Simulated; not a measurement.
## CdS (P6_3mc): Cd_S, q = +1

Wanted: the geometry of Cd_S at charge +1 in CdS (P6_3mc), and the states that it brings. We take a cell of 72 host atoms with 1 S taken out and 1 Cd put in.

Program: an electronic-structure code. Level of theory: plane-wave PAW DFT, r2SCAN; relaxation and single points of a defect supercell at fixed charge in a uniform background. Results are calculated unless marked as measured.

**1. The structure**

The cell holds 72 atoms: 37 Cd and 35 S. Cell: a = 12.492 Å, b = 12.492 Å, c = 13.535 Å, α = 90.0°, β = 90.0°, γ = 120.0°. It derives from CdS (space group P6_3mc). Nearest the centre at fractional (0.556, 0.444, 0.438): Cd35 at 0.00 Å, Cd30 at 2.54 Å, Cd62 at 2.54 Å, Cd38 at 2.54 Å, Cd33 at 2.55 Å, S32 at 4.15 Å, S28 at 4.15 Å, S64 at 4.15 Å. The cell carries charge +1.

The host's dielectric constants go in as inputs: (6.29, 6.29, 6.38) for the electrons alone, (9.82, 9.82, 10.49) with the ions, computed on the host (DFPT, PBEsol, on the r2SCAN cell), and a cell off the functional's own equilibrium shifts the ionic part.

The cell's shortest repeat is 12.5 Å.

Spin is on, and the cell's moment is fixed at 1 μB.

**2. Relaxing the atoms, r2SCAN**

Random displacements of about 0.05 Å break the site symmetry at the start, so that the relaxation can reach a distorted minimum if there is one. Forces are taken at one point at (¼, ¼, ¼). The cell holds 1 electron fewer than the neutral one, with a uniform background that keeps it neutral on the whole. The electron count is odd, so at least one spin is unpaired; this run locks the moment at 1 μB.

File qp1_M1.relax/input.yaml:

```yaml
crystal:
  lattice:
    - [12.49167814, -9.0e-08, 0.0]
    - [-6.245839, 10.81811065, 0.0]
    - [0.0, 0.0, 13.53501593]
  atoms:
    - { symbol: Cd, position: [0.22222222, 0.11111111, 0.25005261] }
    - { symbol: Cd, position: [0.11111111, 0.22222222, 5.261e-05] }
    - { symbol: S, position: [0.22222222, 0.11111111, 0.43844739] }
    - { symbol: S, position: [0.11111111, 0.22222222, 0.18844739] }
    - { symbol: Cd, position: [0.22222222, 0.11111111, 0.75005261] }
    - { symbol: Cd, position: [0.11111111, 0.22222222, 0.50005261] }
    - { symbol: S, position: [0.22222222, 0.11111111, 0.93844739] }
    - { symbol: S, position: [0.11111111, 0.22222222, 0.68844739] }
    - { symbol: Cd, position: [0.22222222, 0.44444444, 0.25005261] }
    - { symbol: Cd, position: [0.11111111, 0.55555556, 5.261e-05] }
    - { symbol: S, position: [0.22222222, 0.44444444, 0.43844739] }
    - { symbol: S, position: [0.11111111, 0.55555556, 0.18844739] }
    - { symbol: Cd, position: [0.22222222, 0.44444444, 0.75005261] }
    - { symbol: Cd, position: [0.11111111, 0.55555556, 0.50005261] }
    - { symbol: S, position: [0.22222222, 0.44444444, 0.93844739] }
    - { symbol: S, position: [0.11111111, 0.55555556, 0.68844739] }
    - { symbol: Cd, position: [0.22222222, 0.77777778, 0.25005261] }
    - { symbol: Cd, position: [0.11111111, 0.88888889, 5.261e-05] }
    - { symbol: S, position: [0.22222222, 0.77777778, 0.43844739] }
    - { symbol: S, position: [0.11111111, 0.88888889, 0.18844739] }
    - { symbol: Cd, position: [0.22222222, 0.77777778, 0.75005261] }
    - { symbol: Cd, position: [0.11111111, 0.88888889, 0.50005261] }
    - { symbol: S, position: [0.22222222, 0.77777778, 0.93844739] }
    - { symbol: S, position: [0.11111111, 0.88888889, 0.68844739] }
    - { symbol: Cd, position: [0.55555556, 0.11111111, 0.25005261] }
    - { symbol: Cd, position: [0.44444444, 0.22222222, 5.261e-05] }
    - { symbol: S, position: [0.55555556, 0.11111111, 0.43844739] }
    - { symbol: S, position: [0.44444444, 0.22222222, 0.18844739] }
    - { symbol: Cd, position: [0.55555556, 0.11111111, 0.75005261] }
    - { symbol: Cd, position: [0.44444444, 0.22222222, 0.50005261] }
    - { symbol: S, position: [0.55555556, 0.11111111, 0.93844739] }
    - { symbol: S, position: [0.44444444, 0.22222222, 0.68844739] }
    - { symbol: Cd, position: [0.55555556, 0.44444444, 0.25005261] }
    - { symbol: Cd, position: [0.44444444, 0.55555556, 5.261e-05] }
    - { symbol: Cd, position: [0.55555556, 0.44444444, 0.43844739] }
    - { symbol: S, position: [0.44444444, 0.55555556, 0.18844739] }
    - { symbol: Cd, position: [0.55555556, 0.44444444, 0.75005261] }
    - { symbol: Cd, position: [0.44444444, 0.55555556, 0.50005261] }
    - { symbol: S, position: [0.55555556, 0.44444444, 0.93844739] }
    - { symbol: S, position: [0.44444444, 0.55555556, 0.68844739] }
    - { symbol: Cd, position: [0.55555556, 0.77777778, 0.25005261] }
    - { symbol: Cd, position: [0.44444444, 0.88888889, 5.261e-05] }
    - { symbol: S, position: [0.55555556, 0.77777778, 0.43844739] }
    - { symbol: S, position: [0.44444444, 0.88888889, 0.18844739] }
    - { symbol: Cd, position: [0.55555556, 0.77777778, 0.75005261] }
    - { symbol: Cd, position: [0.44444444, 0.88888889, 0.50005261] }
    - { symbol: S, position: [0.55555556, 0.77777778, 0.93844739] }
    - { symbol: S, position: [0.44444444, 0.88888889, 0.68844739] }
    - { symbol: Cd, position: [0.88888889, 0.11111111, 0.25005261] }
    - { symbol: Cd, position: [0.77777778, 0.22222222, 5.261e-05] }
    - { symbol: S, position: [0.88888889, 0.11111111, 0.43844739] }
    - { symbol: S, position: [0.77777778, 0.22222222, 0.18844739] }
    - { symbol: Cd, position: [0.88888889, 0.11111111, 0.75005261] }
    - { symbol: Cd, position: [0.77777778, 0.22222222, 0.50005261] }
    - { symbol: S, position: [0.88888889, 0.11111111, 0.93844739] }
    - { symbol: S, position: [0.77777778, 0.22222222, 0.68844739] }
    - { symbol: Cd, position: [0.88888889, 0.44444444, 0.25005261] }
    - { symbol: Cd, position: [0.77777778, 0.55555556, 5.261e-05] }
    - { symbol: S, position: [0.88888889, 0.44444444, 0.43844739] }
    - { symbol: S, position: [0.77777778, 0.55555556, 0.18844739] }
    - { symbol: Cd, position: [0.88888889, 0.44444444, 0.75005261] }
    - { symbol: Cd, position: [0.77777778, 0.55555556, 0.50005261] }
    - { symbol: S, position: [0.88888889, 0.44444444, 0.93844739] }
    - { symbol: S, position: [0.77777778, 0.55555556, 0.68844739] }
    - { symbol: Cd, position: [0.88888889, 0.77777778, 0.25005261] }
    - { symbol: Cd, position: [0.77777778, 0.88888889, 5.261e-05] }
    - { symbol: S, position: [0.88888889, 0.77777778, 0.43844739] }
    - { symbol: S, position: [0.77777778, 0.88888889, 0.18844739] }
    - { symbol: Cd, position: [0.88888889, 0.77777778, 0.75005261] }
    - { symbol: Cd, position: [0.77777778, 0.88888889, 0.50005261] }
    - { symbol: S, position: [0.88888889, 0.77777778, 0.93844739] }
    - { symbol: S, position: [0.77777778, 0.88888889, 0.68844739] }
  host:
    repeats: [3, 3, 2]
    atoms:
      - { symbol: Cd, position: [0.66666667, 0.33333333, 0.50010522] }
      - { symbol: Cd, position: [0.33333333, 0.66666667, 0.00010522] }
      - { symbol: S, position: [0.66666667, 0.33333333, 0.87689478] }
      - { symbol: S, position: [0.33333333, 0.66666667, 0.37689478] }
total_charge: 1
basis:
  ecutwfc: 500
  xc_grid: 2
hamiltonian:
  xc: r2scan
  pseudopotentials: { kind: paw, paw: { folder: soft_1 } }
kpoints:
  mp_grid: { grid: [1, 1, 1], shift: [0.25, 0.25, 0.25] }
magnetization:
  spin_polarized: true
  initial_magnetization: 1
  spin_locking: { lock_magnetization: hard }
scf:
  occupations: { method: fixed }
  max_iter: 80
output:
  forces: true
  charged_corrections:
    epsilon: [6.29, 6.29, 6.38]
    static_epsilon: [9.82, 9.82, 10.49]
    defect_position: [0.555556, 0.444444, 0.438447]
relax:
  f_tol: 0.02
  max_steps: 80
  random_displacement: { amplitude: 0.05, seed: 1501 }
checkpoint:
  write: "../qp1_M1.relax.run"
  compress: false
  write_wavefunctions: true
  write_every: 100000
```

Command:

```
$ dft run input.yaml --threads 32 --pin off --max-ram 56524MiB --backend cuda --events-out ev --progress --plain --runs-dir out --max-vram 78GiB
```

The log of the run:

```text
Warning: This run holds its total moment fixed (magnetization.spin_locking.lock_magnetization: hard) and mixes its density by anderson or broyden (scf.mixing.algorithm, typed or taken by auto). Slabs  [...]
Engine: dft, aarch64-unknown-linux-gnu
[...]
Pseudopotential: Cd, paw, valence charge 20, recommended cutoff 500 eV (meta_gga), soft_1/Cd.paw
Pseudopotential: S, paw, valence charge 6, recommended cutoff 500 eV (meta_gga), soft_1/S.paw
Functional definition: r2SCAN
[...]
Crystal: 72 atoms, lattice volume = 1829.073 Å³
Basis set: ecut = 500 eV, 46549 PW (Γ), exchange–correlation on 192×192×200 points (8 copies of the dense FFT grid, shifted against one another)
Bands: 570, of which v1, the nominal top of the filled ones, is band 475 counted from 1 (474 counted from 0)
[...]
spin=Collinear: Resta preconditioning applied to the charge; magnetization (m = ρ↑ − ρ↓) channel mixes plain (no charge-response kernel on spin).
SCF iter   2: F=—  HF=-337688.979344 eV  |F-HF|=—  |Δ(HF+E_count)|=    1.20e0  Δρ=1.10e-2 (↑1.09e-2 ↓1.10e-2)  dr2=7.82e0  dr2_τ=1.22e-1  dr2_m=1.53e-3  M=1.000 μB ∫|m|=1.152 μB  β_m=1.20  ethr=1.89e- [...]
[...]
SCF iter  11: F=-337689.477531 eV  HF=-337689.477527 eV  |F-HF|=3.87e-6  |Δ(HF+E_count)|=   2.08e-5  Δρ=1.08e-5 (↑1.04e-5 ↓1.08e-5)  dr2=7.04e-6  dr2_τ=1.06e-7  dr2_m=9.45e-8  M=1.000 μB ∫|m|=1.114 μB [...]
SCF 1 converged in 11 iterations: F = -337689.477531 eV  dr2 = 7.04e-6
[...]
relax step   1: F+E_penalty+E_count = -337689.47753060 eV  Δ(F+E_penalty+E_count) = +0.000e0 eV  max|allowed force component| = 2.597e0 eV/Å  Δτ_max = 0.0000 Å  (11 SCF iters, dr2 threshold 1.00e-5 eV [...]
[...]
relax step   8: F+E_penalty+E_count = -337691.28830525 eV  Δ(F+E_penalty+E_count) = -1.086e-3 eV  max|allowed force component| = 1.308e-2 eV/Å  Δτ_max = 0.0260 Å  (9 SCF iters, accepted)
[...]
SCF converged after 2 iterations
[...]
```

Elapsed: 19 s, on 1 × NVIDIA GB200 with 32 threads of Arm Neoverse V2, shared host; peak memory 4.6 GiB; 57 s of CPU time.

Relaxation path:

```csv
step,energy less that of the first step (eV),largest force component (eV/Å)
1,0.0000,2.5968
2,-1.4306,0.7450
3,-1.7567,0.2339
4,-1.7922,0.1070
5,-1.8075,0.0619
6,-1.8097,0.0266
7,-1.8077,0.0710
8,-1.8108,0.0131
```

Relaxation step 7 was tried and not accepted.

The atoms that moved most (Å, from the sites as typed, ahead of the random displacement, the mean shift of all atoms taken out):

```csv
atom,dx,dy,dz,length
Cd33,0.042,-0.052,-0.624,0.627
Cd38,-0.381,0.232,0.206,0.491
Cd62,0.066,0.233,0.048,0.247
Cd30,-0.150,-0.177,0.006,0.233
S67,0.024,0.155,-0.024,0.159
S3,-0.122,-0.095,-0.027,0.157
Cd35,-0.047,0.037,-0.087,0.106
S28,0.000,-0.100,-0.033,0.105
```

The largest force component ends at 0.0131 eV/Å, within the tolerance of 0.02 eV/Å. The energy fell by 1.81 eV, counted from the randomly displaced start.

Neighbours of Cd35 at the end:

```csv
atom,distance (Å)
Cd62,2.777
Cd30,2.780
Cd38,3.009
Cd33,3.089
S36,4.045
S43,4.128
S11,4.130
S60,4.144
S59,4.158
S27,4.181
S28,4.188
```

**3. Levels and charges at this geometry**

Defect states can disperse in a cell of this size, so the energy is taken again at a 2×2×2 shifted mesh, on the relaxed structure. This run also reports how far each state near the gap is spread, and the spin density at the nuclei.

The sampling is now a 2×2×2 shifted mesh.

File qp1_M1.point/input.yaml:

```yaml
crystal:
  checkpoint: "../qp1_M1.relax.run"
  host: checkpoint
total_charge: 1
basis:
  ecutwfc: 500
  xc_grid: 2
hamiltonian:
  xc: r2scan
  pseudopotentials: { kind: paw, paw: { folder: soft_1 } }
kpoints:
  mp_grid: { grid: [2, 2, 2], shift: [0.5, 0.5, 0.5] }
magnetization:
  spin_polarized: true
  initial_magnetization: 1
  spin_locking: { lock_magnetization: hard }
scf:
  occupations: { method: fermi_dirac, width: 0.01 }
  max_iter: 80
output:
  forces: true
  eigenvalues: true
  charged_corrections:
    epsilon: [6.29, 6.29, 6.38]
    static_epsilon: [9.82, 9.82, 10.49]
    defect_position: [0.555556, 0.444444, 0.438447]
  eigenstates: { localisation: true }
  populations: true
  efg: {}
  band_densities: [{ bands: [v1, v1] }, { bands: [c1, c1] }]
  write_density: true
  write_potential: true
  volumetric_format: npy
  elf: true
checkpoint:
  read: "../qp1_M1.relax.run"
  write: "../qp1_M1.point.run"
  compress: false
  write_wavefunctions: false
  write_every: 100000
```

The log of the run:

```text
[...]
crystal.checkpoint: the structure is that of <dir>, a `relax` run, at its step 8: its result, under r2scan at a charge of 1 e; 72 atoms read, 0 with a starting moment; crystal.structure_sha256 for thi [...]
Cd: output.efg is read without spin–orbit coupling, which moves field gradients at and beside such atoms by some per cent and up to a factor of two; PAW files take it under magnetization.noncollinear  [...]
[...]
Crystal: 72 atoms, lattice volume = 1829.073 Å³
Basis set: ecut = 500 eV, 46549 PW (Γ), exchange–correlation on 192×192×200 points (8 copies of the dense FFT grid, shifted against one another)
[...]
k-points: 4 of 8 (time reversal used)
[...]
SCF iter   1: F=—  HF=-337690.485536 eV  |F-HF|=—  |Δ(HF+E_count)|=         —  Δρ=4.40e-4 (↑4.40e-4 ↓4.01e-4)  dr2=1.24e-2  dr2_τ=1.08e-4  dr2_m=5.55e-4  M=1.000 μB ∫|m|=1.114 μB  β_m=1.20  ethr=1.53e [...]
[...]
SCF 1 converged in 11 iterations: F = -337690.495456 eV  dr2 = 1.25e-8
[...]
SCF converged after 11 iterations
[...]
--- Löwdin populations: 72 sites ---
[...]
spilling = 0.007330 (of n_electrons = 949.000000)
--- Band densities, each state counted as filled ---
[...]
```

Run time: 21 s. Hardware: 1 × NVIDIA GB200 with 32 threads; peak memory 6 GiB.

Under r2SCAN at a 2×2×2 shifted mesh the largest force component on this structure is 0.05 eV/Å.

States next to the filling edge at the first k-point, on the run's own zero (eigenstates.tsv). The participation number counts the atoms that a state is spread over, of 72; bands count from 0.

| spin | band | energy (eV) | occupation | participation | largest share on | share |
| --- | --- | --- | --- | --- | --- | --- |
| down | 468 | 5.956 | 1.00 | 33.5 | Cd35 | 0.11 |
| down | 469 | 5.991 | 1.00 | 48.4 | S47 | 0.04 |
| down | 470 | 6.023 | 1.00 | 43.8 | S63 | 0.04 |
| down | 471 | 6.048 | 1.00 | 24.7 | Cd35 | 0.14 |
| down | 472 | 6.168 | 1.00 | 44.1 | S20 | 0.04 |
| down | 473 | 6.204 | 1.00 | 45.4 | S56 | 0.04 |
| down | 474 | 8.612 | 0.00 | 10.5 | Cd35 | 0.21 |
| down | 475 | 8.868 | 0.00 | 9.4 | Cd35 | 0.25 |
| down | 476 | 8.935 | 0.00 | 10.8 | Cd35 | 0.25 |
| down | 477 | 9.317 | 0.00 | 53.8 | Cd35 | 0.06 |
| down | 478 | 9.806 | 0.00 | 57.2 | Cd38 | 0.04 |
| up | 469 | 5.981 | 1.00 | 47.2 | S47 | 0.04 |
| up | 470 | 6.003 | 1.00 | 43.1 | S39 | 0.04 |
| up | 471 | 6.022 | 1.00 | 39.4 | S56 | 0.05 |
| up | 472 | 6.161 | 1.00 | 44.0 | S20 | 0.04 |
| up | 473 | 6.196 | 1.00 | 44.2 | S23 | 0.04 |
| up | 474 | 7.977 | 1.00 | 7.3 | Cd35 | 0.27 |
| up | 475 | 8.800 | 0.00 | 8.3 | Cd35 | 0.26 |
| up | 476 | 8.806 | 0.00 | 9.0 | Cd35 | 0.26 |
| up | 477 | 9.257 | 0.00 | 66.0 | Cd35 | 0.04 |
| up | 478 | 9.788 | 0.00 | 55.6 | Cd37 | 0.04 |
| up | 479 | 9.837 | 0.00 | 60.4 | Cd17 | 0.03 |

Under r2SCAN at the first k-point of a 2×2×2 shifted mesh, the highest filled state is spin up, spread over 7 of 72 atoms, and the lowest empty one, 0.64 eV above it, is spin down, spread over 10 of 72 atoms.

The largest moments in the atoms' spheres: Cd35 0.08, Cd62 0.05, Cd30 0.05, S67 0.05, S3 0.05, S64 0.02 μB.

Contact couplings A = (2/3) μ0 ge μB gN μN ρs / (2S h), for each element's most abundant magnetic isotope:

```csv
atom,isotope,distance from the centre (Å),contact spin density (e/Å³),A (MHz)
Cd62,111Cd,2.72,11.6,-1634.8
Cd30,111Cd,2.72,11.0,-1558.5
Cd35,111Cd,0.11,-2.15,303.2
Cd22,111Cd,6.43,0.820,-115.7
Cd46,111Cd,6.38,0.464,-65.5
Cd14,111Cd,6.37,0.408,-57.5
S67,33S,4.30,0.773,39.3
S3,33S,4.31,0.756,38.5
Cd61,111Cd,5.95,0.184,-26.0
Cd29,111Cd,5.94,0.153,-21.6
```

From the caveats of place-levels on the r2SCAN run of this state at a 2×2×2 shifted mesh, each cut to its opening words:

- charge +1 (1 μB): it parts from the run at its places by a charge that spreads by about 4.1 Å along one vector (2.3 Å or more is wide), by its potential at epsilon [6.29, 6.29, [...]
- charge +1 (1 μB): flagged: stability check not made

**4. Summary of results**

```json
{"charge": "+1", "total moment": "1.00 μB, locked in the input", "energy gained in the first finished relaxation of this state as set up": "1.81 eV, from the randomly displaced start", "largest displacement from the ideal sites": "0.63 Å", "neighbours of Cd35": "Cd 2.78, Cd 2.78, Cd 3.01, Cd 3.09, S 4.04, S 4.13, S 4.13, S 4.14, S 4.16, S 4.18 Å", "move of Cd35 off its site": "0.11 Å", "highest filled state at the first k-point": "spin up, spread over 7 of 72 atoms", "lowest empty state at the first k-point": "0.64 eV above it, spin down, spread over 10 of 72 atoms", "largest contact hyperfine coupling": "-1635 MHz (111Cd, Cd62)"}
```

What this shows: At charge +1 the cell relaxes by 1.81 eV from its start (a figure that depends in part on that start) in its first finished relaxation; after the last one (r2SCAN) atoms stand up to 0.63 Å from the ideal sites; at the first k-point the highest filled state is spread over 7 of 72 atoms and the lowest empty one lies 0.64 eV above it. place-levels (r2SCAN) holds charge +1 at 1 μB, and puts (+2/+1) at 1.51 eV (no change of the lowest state) and (+1/0) at 1.48 eV (no change of the lowest state) above the valence top, with a gap of 1.63 eV. The energy fell by 1.811 eV from the randomly displaced start; against the sites as typed, Cd33 ends farthest off, by 0.63 Å, once the mean shift is taken out. Against a neutral run at the same places, place-levels reads the difference in charge as wide (4.08 Å where it is widest against the cell, wide from 2.34 Å); the carrier so read can be that of either run. What this leaves open: r2SCAN makes the gap too small and tends to spread out bound carriers; spin–orbit coupling, which can matter with heavy atoms, is left out.

[Logs are printed without paths, hosts, clocks, repeated set-up lines and the standing remarks that a program may print on its own settings, such as how far it seeks lower states.]

[Hosts, paths, dates, database ids (printed as entryN), source tags and the programs' standing remarks are cut or masked in the printed files.]

[A defect's name tells the site on which it was built; relaxed atoms can leave that site.]

[For some hosts the program warned that the k-mesh of the response run may be too coarse for force constants and the static dielectric constant; such warnings are not shown here.]
